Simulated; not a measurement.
# C (Fd-3m, 2 atoms in the cell): in-plane stress against strain, fitted and tested on a withheld row

System: C (Fd-3m, 2 atoms in the cell), 2 C in the cell. From the study “C (Fd-3m, 2 atoms in the cell): modes against biaxial strain in the (001) plane”.

Method: DFT LDA, scalar-relativistic, plane waves, PAW; PAW set soft_1. Settings shared by all rows: cutoff 420 eV. The PAW files were made for PBE; the program adapts parts of them to the functional of the run, but their partial waves stay those of PBE, an approximation that was not tested in this session. Only the zone centre was solved, so an instability at another wavevector cannot show here.

Stress is positive in compression; energies are extrapolated to zero smearing, and E0 is that at rest; the axis is the normal of the plane; the edges not held and the atoms are relaxed in each cell.

Results; the value marked ? is withheld:

```
strain (%)  in-plane stress (GPa)
        -4                  56.22
        -3                  40.64
        -2                      ?
        -1                  12.58
         0                  -0.01
         1                 -11.70
         2                 -22.56
         3                 -32.62
         4                 -41.93
```

**Question.** Fit the rows given and predict the in-plane stress at strain = -2 %.

**Law.** Hooke's law makes the stress proportional to the strain at first, and higher-order elasticity bends the line, so a cubic is fitted; stress is positive in compression. In symbols, σ = c0 + c1 x + c2 x² + c3 x³, x in %, with in-plane stress in GPa.

**Fit.** Least squares on 8 rows gives c0 = -0.0098507, c1 = -12.1342, c2 = 0.44704 and c3 = -0.0084163.

```
strain (%)  computed      fit  computed − fit
        -4     56.22   56.218           0.002
        -3     40.64   40.643          -0.003
        -1     12.58   12.580           0.000
         0     -0.01   -0.010           0.000
         1    -11.70  -11.705           0.005
         2    -22.56  -22.557          -0.003
         3    -32.62  -32.616          -0.004
         4    -41.93  -41.933           0.003
```

The slope at zero strain gives a biaxial modulus of −100 c1 = 1210 GPa in the (001) plane.

**Prediction.** At strain = -2 % the law predicts 26.114 GPa. The computed value is 26.11 GPa, within one unit of its last digit of the prediction. The row lies between fitted rows, so this is an interpolation. The miss is of the size of the rounding of the printed values.

Wall times in the study that this comes from, which may hold more runs than are used here (LDA, C, 2 atoms, cutoff 420 eV), all on 4 threads of Arm Neoverse N1, shared host:

| run | k-mesh | runs | wall time |
| --- | --- | --- | --- |
| cell relaxation | 10×10×10 | 1 | 1.1 s |
| cell relaxation | 12×12×12 | 10 | 0.82 to 3.9 s each |
| DFPT phonons | 12×12×12 | 9 | 9.8 to 30 s each |

[Logs are printed without paths, hosts, clocks, repeated set-up lines and the standing remarks that a program may print on its own settings, such as how far it seeks lower states.]

[Hosts, paths, dates, database ids (printed as entryN), source tags and the programs' standing remarks are cut or masked in the printed files.]
